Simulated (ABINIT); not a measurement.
# A GW chain in ABINIT: SiO2 (P6_322), part 3 of 3

Wanted: ground state, empty states, screening and self-energy for SiO2 (P6_322).

ABINIT 10.8.3; LDA and many-body steps on it, plane waves. Known limits of the many-body steps: not at the basis limit; coarse k mesh.

So far. Step 3 (Bands along the symmetry lines): The gap is 5.418 eV, −0.052 eV from the run before at this level. Step 4 (Empty states on the mesh, 3×3×1 mesh, 361 bands): On this mesh the gap is 5.470 eV.

## 5. Screening, 3×3×1 mesh, 329 bands, screening to 106.1 eV

The RPA dielectric matrix is built and inverted for each q.

This step: RPA screening on LDA, plane waves, norm-conserving pseudopotentials.

run.abi

```
acell 3*1.0 Angstrom
rprim 
  5.069073888499 -0.000000000025 0.000000000000
  -2.534536944228 4.389946761113 0.000000000000
  0.000000000000 0.000000000000 8.558488540000
ntypat 2
znucl 14 8
natom 12
typat 1 1 1 1 2 2 2 2 2 2 2 2
xred 
  0.666666666667 0.333333333333 0.937125800000
  0.666666666667 0.333333333333 0.562874200000
  0.333333333333 0.666666666667 0.062874200000
  0.333333333333 0.666666666667 0.437125800000
  0.000000000000 0.421258740000 0.000000000000
  0.421258740000 0.421258740000 0.500000000000
  0.578741260000 0.000000000000 0.500000000000
  0.578741260000 0.578741260000 0.000000000000
  0.000000000000 0.578741260000 0.500000000000
  0.666666666667 0.333333333333 0.750000000000
  0.333333333333 0.666666666667 0.250000000000
  0.421258740000 0.000000000000 0.000000000000
pp_dirpath "pseudos"
pseudos "Si.upf, O.upf"
ecut 36
ngkpt 3 3 1
nshiftk 1
shiftk 0 0 0
kptopt 1
chksymbreak 0
istwfk *1
occopt 1
irdwfk 1
optdriver 3
nband 329
ecuteps 3.9
inclvkb 2
awtr 1
symchi 1
indata_prefix "in"
outdata_prefix "out"
tmpdata_prefix "tmp"
```

Run with:

```sh
$ OMP_NUM_THREADS=1 mpirun -n 4 abinit run.abi > log
```

Numbers of over 12 decimals in the logs are rounded to 6 here.

Log:

```text
.Version 10.8.3 of ABINIT. v10.8.2 released Aug 2026.

 Symmetries : space group P6_3 2 2 (#182); Bravais hP (primitive hexag.)
[... echo of the input left out ...]
== DATASET  1 ==================================================================
-   mpi_nproc: 4, omp_nthreads: 1 (-1 if OMP is not activated)

--- !DatasetInfo
iteration_state: {dtset: 1, }
dimensions: {natom: 12, nkpt: 3, mband: 329, nsppol: 1, nspinor: 1, nspden: 1, mpw: 13285, }
cutoff_energies: {ecut:  36.0, pawecutdg:  -1.0, }
electrons: {nelect:   6.40000000E+01, charge:   0.00000000E+00, occopt:   1.00000000E+00, tsmear:   1.00000000E-02, }

 SCREENING: Calculation of the susceptibility and dielectric matrices

 Based on a program developped by R.W. Godby, V. Olevano, G. Onida, and L. Reining.
 Incorporated in ABINIT by V. Olevano, G.-M. Rignanese, and M. Torrent.
.Using double precision arithmetic ; gwpc =  8

[... cell and pseudopotentials left out ...]
--------------------------------------------------------------------------------

 ==== K-mesh for the wavefunctions ====
 Number of points in the irreducible wedge :     3
[... list of points left out ...]
 Together with 12 symmetry operations and time-reversal symmetry
 yields     9 points in the full Brillouin Zone.

 ==== Q-mesh for the screening function ====
 Number of points in the irreducible wedge :     3
[... list of points left out ...]
 Together with 12 symmetry operations and time-reversal symmetry
 yields     9 points in the full Brillouin Zone.

 setmesh: FFT mesh size selected  =    30x   30x   60
          total number of points  =        54000

 vcoul_init : cutoff-mode = AUXILIARY_FUNCTION
 q-points for optical limit:   1
     1)      0.000010    0.000020    0.000030

- screening: taking advantage of time-reversal symmetry
- Maximum band index for partially occupied states nbvw = 32
- Remaining bands to be divided among processors   nbcw = 297
- Number of bands treated by each node ~74

 Number of electrons calculated from density =   64.0000; Expected =   64.0000
 average of density, n =  0.049796
 r_s =    1.6862
 omega_plasma =   21.5256 [eV]

 calculating chi0 at frequencies [eV] :
  1    0.000000E+00    0.000000E+00
  2    0.000000E+00    2.152558E+01

--------------------------------------------------------------------------------
  q-point number  1        q = ( 0.000000, 0.000000, 0.000000) [r.l.u.]
--------------------------------------------------------------------------------
[... chi0 elements left out ...]
 For q-point:  0.000010 0.000020 0.000030
  dielectric constant =   2.0815
  dielectric constant without local fields =   2.2604

  Average fulfillment of the sum rule on Im[epsilon] for q-point    1 :     70.88  [%]
[... wings left out ...]
  q-point number  2        q = ( 0.333333, 0.000000, 0.000000) [r.l.u.]
--------------------------------------------------------------------------------
[... chi0 elements left out ...]
  Average fulfillment of the sum rule on Im[epsilon] for q-point    2 :     73.69  [%]

 [... 1 further q-points ...]
```

Run time: 2.5 min. Hardware: 4 MPI ranks of Arm Neoverse V2, shared host; peak memory 2.3 GiB; 10 min of CPU time.

Numbers from this step:

| Quantity | Value |
| --- | --- |
| ε∞ with local fields, on this mesh, along the program's q direction | 2.082 |
| the same without local fields | 2.260 |
| plasma frequency | 21.53 eV |
| plane waves in the screening matrix | 501 |

Local fields lower ε∞ by 8 %. On a Γ-centred mesh this coarse the value itself is usually too large, while a short band sum pulls it down.

## 6. Self-energy, 3×3×1 mesh, 329 bands, screening to 106.1 eV

The self-energy is evaluated for the states that the input lists, and the levels follow from it, in one-shot runs by the linearised quasiparticle equation.

This step: G0W0 on LDA, plane waves, norm-conserving pseudopotentials.

Changes to run.abi since step 5:

```diff
@@ -33,8 +33,19 @@
 irdwfk 1
-optdriver 3
+optdriver 4
 nband 329
+gwcalctyp 0
+ecutsigx 36
+symsigma 1
+nkptgw 3
+kptgw 
+  0.0000000000 0.0000000000 0.0000000000
+  0.3333333333 0.0000000000 0.0000000000
+  0.3333333333 0.3333333333 0.0000000000
+bdgw 
+  9 36
+  9 36
+  9 36
 ecuteps 3.9
-inclvkb 2
-awtr 1
-symchi 1
+irdscr 1
+ppmodel 1
 indata_prefix "in"
```

Log:

```text
.Version 10.8.3 of ABINIT. v10.8.2 released Aug 2026.

 Symmetries : space group P6_3 2 2 (#182); Bravais hP (primitive hexag.)
[... echo of the input left out ...]
== DATASET  1 ==================================================================
-   mpi_nproc: 4, omp_nthreads: 1 (-1 if OMP is not activated)

--- !DatasetInfo
iteration_state: {dtset: 1, }
dimensions: {natom: 12, nkpt: 3, mband: 329, nsppol: 1, nspinor: 1, nspden: 1, mpw: 13285, }
cutoff_energies: {ecut:  36.0, pawecutdg:  -1.0, }
electrons: {nelect:   6.40000000E+01, charge:   0.00000000E+00, occopt:   1.00000000E+00, tsmear:   1.00000000E-02, }

 SIGMA: Calculation of the GW corrections

 Based on a program developped by R.W. Godby, V. Olevano, G. Onida, and L. Reining.
 Incorporated in ABINIT by V. Olevano, G.-M. Rignanese, and M. Torrent.
.Using double precision arithmetic ; gwpc =  8

[... cell and pseudopotentials left out ...]
--------------------------------------------------------------------------------

 ==== K-mesh for the wavefunctions ====
 Number of points in the irreducible wedge :     3
[... list of points left out ...]
 Together with 12 symmetry operations and time-reversal symmetry
 yields     9 points in the full Brillouin Zone.

 ==== Q-mesh for screening function ====
 Number of points in the irreducible wedge :     3
[... list of points left out ...]
 Together with 12 symmetry operations and time-reversal symmetry
 yields     9 points in the full Brillouin Zone.

 vcoul_init : cutoff-mode = AUXILIARY_FUNCTION
 q-points for optical limit:   1
     1)      0.000010    0.000020    0.000030
 setmesh: FFT mesh size selected  =    45x   45x   90
          total number of points  =       182250

 Number of electrons calculated from density =   64.0000; Expected =   64.0000
 average of density, n =  0.049796
 r_s =    1.6862
 omega_plasma =   21.5256 [eV]

 === KS Band Gaps ===
  >>>> For spin  1
   Minimum direct gap =   5.4724 [eV], located at k-point      :   0.0000  0.0000  0.0000
   Fundamental gap    =   5.4703 [eV], Top of valence bands at :   0.3333  0.0000  0.0000
                                       Bottom of conduction at :   0.0000  0.0000  0.0000
 SIGMA fundamental parameters:
 PLASMON POLE MODEL  1
 number of plane-waves for SigmaX                13285
 number of plane-waves for SigmaC and W            501
 number of plane-waves for wavefunctions         13285
 number of bands                                   329
 number of independent spin polarizations            1
 number of spinorial components                      1
 number of k-points in IBZ                           3
 number of q-points in IBZ                           3
 number of symmetry operations                      12
 number of k-points in BZ                            9
 number of q-points in BZ                            9
 number of frequencies for dSigma/dE                 9
 frequency step for dSigma/dE [eV]                0.25
 number of omega for Sigma on real axis              0
 max omega for Sigma on real axis  [eV]           0.00
 zcut for avoiding poles [eV]                     0.10

 EPSILON^-1 parameters (SCR file):
 dimension of the eps^-1 matrix on file            501
 dimension of the eps^-1 matrix used               501
 number of plane-waves for wavefunctions         13285
 number of bands                                   329
 number of q-points in IBZ                           3
 number of frequencies                               2
 number of real frequencies                          1
 number of imag frequencies                          1

 matrix elements of self-energy operator (all in [eV])

 Perturbative Calculation

--- !SelfEnergy_ee
iteration_state: {dtset: 1, }
kpoint     : [   0.000,    0.000,    0.000, ]
spin       : 1
KS_gap     :    5.472
QP_gap     :    8.499
Delta_QP_KS:    3.026
data: !SigmaeeData |
     Band     E0 <VxcDFT>   SigX SigC(E0)      Z dSigC/dE  Sig(E)    E-E0       E
        9 -11.203 -16.359 -23.829   4.413   0.794  -0.259 -18.787  -2.428 -13.631
       10  -9.950 -17.018 -24.284   4.311   0.798  -0.254 -19.375  -2.357 -12.307
       11  -7.991 -18.304 -25.106   4.047   0.811  -0.234 -20.538  -2.235 -10.226
       12  -7.265 -17.831 -24.659   4.075   0.809  -0.236 -20.058  -2.228  -9.492
       13  -7.230 -17.661 -24.438   4.052   0.810  -0.235 -19.868  -2.207  -9.437
       14  -7.230 -17.661 -24.438   4.052   0.810  -0.235 -19.868  -2.207  -9.437
       15  -7.036 -17.951 -24.632   4.011   0.811  -0.232 -20.117  -2.166  -9.202
       16  -7.036 -17.951 -24.632   4.011   0.811  -0.232 -20.117  -2.166  -9.202
       17  -4.448 -16.512 -22.883   3.807   0.814  -0.229 -18.598  -2.086  -6.534
       18  -3.974 -17.531 -23.993   3.982   0.810  -0.234 -19.540  -2.009  -5.982
[...]
--- !SelfEnergy_ee
iteration_state: {dtset: 1, }
kpoint     : [   0.333,    0.000,    0.000, ]
spin       : 1
KS_gap     :    6.713
QP_gap     :    9.873
Delta_QP_KS:    3.160
data: !SigmaeeData |
     Band     E0 <VxcDFT>   SigX SigC(E0)      Z dSigC/dE  Sig(E)    E-E0       E
[...]
--- !SelfEnergy_ee
iteration_state: {dtset: 1, }
kpoint     : [   0.333,    0.333,    0.000, ]
spin       : 1
KS_gap     :    8.587
QP_gap     :   12.063
Delta_QP_KS:    3.475
data: !SigmaeeData |
     Band     E0 <VxcDFT>   SigX SigC(E0)      Z dSigC/dE  Sig(E)    E-E0       E
[...]
32  -1.504 -19.825 -25.726   3.883   0.816  -0.226 -21.471  -1.646  -3.150
       33   7.083 -11.038  -6.022  -2.910   0.869  -0.151  -9.209   1.829   8.912
       34   7.083 -11.038  -6.022  -2.910   0.869  -0.151  -9.209   1.829   8.912
       35   7.179  -8.233  -4.199  -2.390   0.884  -0.131  -6.778   1.455   8.634
       36   7.315  -7.192  -3.005  -2.591   0.889  -0.124  -5.772   1.420   8.734

 New Fermi energy :        4.511189E-02 Ha ,    1.227557E+00 eV

 === QP Band Gaps ===
  >>>> For spin  1
   Minimum direct gap =   8.4988 [eV], located at k-point      :   0.0000  0.0000  0.0000
   Fundamental gap    =   8.4944 [eV], Top of valence bands at :   0.3333  0.0000  0.0000
                                       Bottom of conduction at :   0.0000  0.0000  0.0000

== END DATASET(S) ==============================================================
================================================================================

 -outvars: echo values of variables after computation  --------
           etotal      0.0000000000E+00
            nband         329
             nkpt           3
          spgroup         182
 [... the other variables as echoed above ...]

 Calculation completed.
```

Wall time 5.1 min (4 MPI ranks); peak memory 2.2 GiB; 20 min of CPU time.

Numbers from this step:

* G0W0 gap on the points computed: 8.495 eV
* starting gap on the mesh: 5.470 eV
* k of the valence top: 0.3333, 0, 0
* k of the conduction bottom: 0, 0, 0
* Z at the valence top: 0.816
* Z at the conduction bottom: 0.884
* least direct G0W0 gap on the computed points: 8.499 eV

The gap on the mesh goes from 5.47 eV to 8.49 eV, a correction of +3.02 eV.

Limits: finite bands, cutoff and mesh; coarse k mesh. v1 is the top filled band, c1 the lowest empty one. Levels before and after the correction, in eV, zero at the valence-band top of each column:

|  | conduction bottom | valence top |
| --- | --- | --- |
| Kohn-Sham | 5.47 | 0.00 |
| G0W0 | 8.49 | 0.00 |

|  | level | energy (eV) |
| --- | --- | --- |
| Kohn-Sham | Γ v3 | -0.610 |
| Kohn-Sham | Γ v2-v1 | -0.002 |
| Kohn-Sham | Γ c1 | 5.470 |
| Kohn-Sham | Γ c2 | 7.744 |
| Kohn-Sham | Γ c3 | 8.101 |
| Kohn-Sham | (0.333 0 0) v3 | -0.622 |
| Kohn-Sham | (0.333 0 0) v2 | -0.473 |
| Kohn-Sham | (0.333 0 0) v1 | 0.000 |
| Kohn-Sham | (0.333 0 0) c1 | 6.713 |
| Kohn-Sham | (0.333 0 0) c2 | 8.484 |
| Kohn-Sham | (0.333 0 0) c3 | 8.811 |
| G0W0 | Γ v3 | -0.716 |
| G0W0 | Γ v2-v1 | -0.004 |
| G0W0 | Γ c1 | 8.495 |
| G0W0 | Γ c2 | 11.209 |
| G0W0 | Γ c3 | 11.184 |
| G0W0 | (0.333 0 0) v3 | -0.690 |
| G0W0 | (0.333 0 0) v2 | -0.553 |
| G0W0 | (0.333 0 0) v1 | 0.000 |
| G0W0 | (0.333 0 0) c1 | 9.873 |
| G0W0 | (0.333 0 0) c2 | 11.601 |
| G0W0 | (0.333 0 0) c3 | 12.446 |

## 7. Where the time went

Times are wall times on the hardware named with each run, good to a factor of about two.

| step | time | share | memory (GiB) |
| --- | --- | --- | --- |
| ground state | 61 s | 7 % | 0.54 |
| bands along the symmetry lines | 2 min | 14 % | 0.75 |
| empty states on the mesh | 4.1 min | 28 % | 0.56 |
| screening | 2.5 min | 17 % | 2.3 |
| self-energy | 5.1 min | 35 % | 2.2 |

## 8. What came out

* LDA gap: 5.42 eV, indirect
* G0W0 gap on the mesh: 8.49 eV
* G0W0 gap over the zone (rigid shift): 8.44 eV
* GW settings: 3×3×1 mesh, 329 bands, screening to 106.1 eV, Godby-Needs plasmon pole
* known limits: not at the basis limit; coarse k mesh

In words: G0W0 moves the gap on the mesh from 5.47 eV to 8.49 eV (+3.02 eV), with Z of 0.82 and 0.88 at the edges. The mesh misses the band edges by 0.05 eV in all; a rigid shift gives 8.44 eV for the zone. Local fields lower the RPA ε∞ on this mesh from 2.26 to 2.08; a Γ-centred mesh this coarse tends to raise both, most where the direct gap is narrow, while a short band sum lowers them. Bands and cutoff are finite, so the gap is not at the basis limit. The miss can reach some tenths of an eV and take either sign; the mesh is an error of its own. A denser mesh or path gives a starting gap of 5.42 eV: the GW mesh misses a band edge, so its gaps are not the fundamental one. The 3×3×1 mesh is coarse for this cell, which bears on the long-range parts of exchange and screening.

[Paths, hosts, dates, memory and timing lines, banners, echoed tables and standing remarks are left out of the program output.]

[Logs are printed without paths, hosts, clocks, repeated set-up lines and the standing remarks that a program may print on its own settings, such as how far it seeks lower states.]

[Runs of the session that timed out or met a known fault of the program may be left out.]

[Hosts, paths, dates, database ids (printed as entryN), source tags and the programs' standing remarks are cut or masked in the printed files.]

[G0W0 gaps are taken among the corrected bands and points alone; a level outside them can change the order at an edge.]

[Where the unnamed code stands beside ABINIT at settings called matched, ABINIT's density can come from a denser mesh and the files from another edition; pairs whose starting gaps differed by over 0.03 eV were left out, so agreement reads better than it is.]
